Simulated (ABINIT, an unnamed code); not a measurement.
Two runs on Al2O3 (Corundum).

It takes space group R-3c (No. 167, trigonal). Conventional cell: a = 4.760 Å, b = 4.760 Å, c = 12.996 Å, α = 90.00°, β = 90.00°, γ = 120.00°. Al has 6 O at 1.85 to 1.97 Å nearest. O has 4 Al at 1.85 to 1.97 Å nearest. Farther neighbours and most contacts between anions are not listed.

```
Al O
1.0
     2.38025    1.37424    4.33187
    -2.38025    1.37424    4.33187
     0.00000   -2.74848    4.33187
Al O
4 6
Cartesian
  0.0000 0.0000 4.5765
  0.0000 0.0000 1.9213
  0.0000 0.0000 8.4191
  0.0000 0.0000 11.0743
  -0.9203 1.3742 7.5808
  -0.7300 -1.4841 7.5808
  1.6503 0.1099 7.5808
  0.9203 -1.3742 5.4148
  0.7300 1.4841 5.4148
  -1.6503 -0.1099 5.4148
```

The cell and positions come from the Crystallography Open Database and are kept as given unless a step says otherwise.

The first (ABINIT, G0W0 on PBE, norm-conserving files, 2×2×2 mesh, 80 bands, screening to 114.3 eV, Godby-Needs plasmon pole) moved the gap on the mesh from 6.27 eV to 8.38 eV.

Q: What gap does the second give (ABINIT, G0W0 on PBE, norm-conserving files, 2×2×2 mesh, 80 bands, screening to 114.3 eV, von der Linden-Horsch plasmon pole)?

8.40 eV, that is +0.02 eV from the first. These two treatments agree here; that need not hold for other pole counts or grids.

In the G0W0 run levels were corrected at 1 k point alone, so a gap called «on the mesh» is the least over those, and an edge elsewhere would be missed.

The 2×2×2 mesh is coarse for this cell, which bears on the long-range parts of exchange and screening.

Wall times in the study that this comes from, which may hold more runs than are used here (ABINIT, PBE, Al2O3, 10 atoms, cutoff 36 Ha), all on 4 MPI ranks of Arm Neoverse V2, shared host:

| run | k-mesh | bands | screening cutoff | frequencies | runs | wall time |
| --- | --- | --- | --- | --- | --- | --- |
| SCF | 6×6×6 | – | – | – | 1 | 70 s |
| states at fixed density | 2×2×2 | 178 | – | – | 1 | 44 s |
| screening | 2×2×2 | 80 | 4.2 Ha | plasmon pole | 1 | 15 s |
| G0W0 self-energy | 2×2×2 | 80 | 4.2 Ha | plasmon pole | 2 | 3 to 3.3 s each |

Each time is that of one step. Some steps read the files of earlier runs, which need not all be listed here.

[Paths, hosts, dates, memory and timing lines, banners, echoed tables and standing remarks are left out of the program output.]

[Logs are printed without paths, hosts, clocks, repeated set-up lines and the standing remarks that a program may print on its own settings, such as how far it seeks lower states.]

[Runs of the session that timed out or met a known fault of the program may be left out.]

[Hosts, paths, dates, database ids (printed as entryN), source tags and the programs' standing remarks are cut or masked in the printed files.]

[G0W0 gaps are taken among the corrected bands and points alone; a level outside them can change the order at an edge.]

[Where the unnamed code stands beside ABINIT at settings called matched, ABINIT's density can come from a denser mesh and the files from another edition; pairs whose starting gaps differed by over 0.03 eV were left out, so agreement reads better than it is.]
